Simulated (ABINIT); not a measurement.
# CaSe (Fm-3m): ε∞ against volume

The cell of CaSe (Fm-3m) is scaled evenly and the response computed anew at each volume, on one mesh.

It takes space group Fm-3m (No. 225, cubic). The conventional cell has a = 5.912 Å, b = 5.912 Å, c = 5.912 Å, α = 90.00°, β = 90.00°, γ = 90.00°. Around Se on site b lie 6 Ca at 2.96 Å. Ca on site a is surrounded by 6 Se at 2.96 Å.

Method: ABINIT 10.8.3, PBE, independent particles, k-mesh 10×10×10, Lorentzian half width 0.04 eV.

Launch of the response step: `optic optic.abi`. The series took 4.3 min in all, its band step included, on 4 threads of Arm Neoverse V2, with other jobs on the host.

```tsv
V/V₀	V (Å³, primitive cell)	ε∞
0.94	48.56	6.259
0.97	50.11	6.164
1.00	51.66	6.081
1.03	53.21	?
1.06	54.76	5.954
```

For small changes the quantity should be close to linear in ln V.

Working, on the rows shown:

| x = ln(V/V₀) | y = ε∞ |
| --- | --- |
| -0.0618754 | 6.259 |
| -0.0304592 | 6.164 |
| 0 | 6.081 |
| 0.0582689 | 5.954 |

Means: x̄ = -0.0085164, ȳ = 6.1145. Σ(x − x̄)(y − ȳ) = -0.0198, Σ(x − x̄)² = 0.007861. Slope = -0.0198 / 0.007861 = -2.519; intercept = ȳ − slope · x̄ = 6.093. The line misses the rows shown by at most 0.012.

Task: What does the fit predict for the withheld row, and how well does it do?

Result: At x = 0.029559 the line gives y = 6.0186. The run gave 6.011, so the interpolation is off by 0.0076, 2 % of the range in the table.

Between the rows on either side of x = 0 the slope is (6.011 − 6.164) / (0.029559 − (-0.030459)) = -2.549. So d ln ε∞/d ln V = -0.42 at V₀: ε∞ rises under slight compression. Fixed polarisabilities with Lorentz local fields (Clausius-Mossotti) would give −(ε − 1)(ε + 2)/3ε = -2.25, so the polarisability itself falls as the cell is compressed. The cell comes from an older database entry, whose edges can be off by a per cent or so. Excitons are left out and so are local fields; PBE gaps are as a rule too small. The values come from a sum over the points of one k-mesh and carry its error, which grows as the direct gap shrinks. Spin-orbit coupling is left out.

[Logs are printed without paths, hosts, clocks, repeated set-up lines and the standing remarks that a program may print on its own settings, such as how far it seeks lower states.]
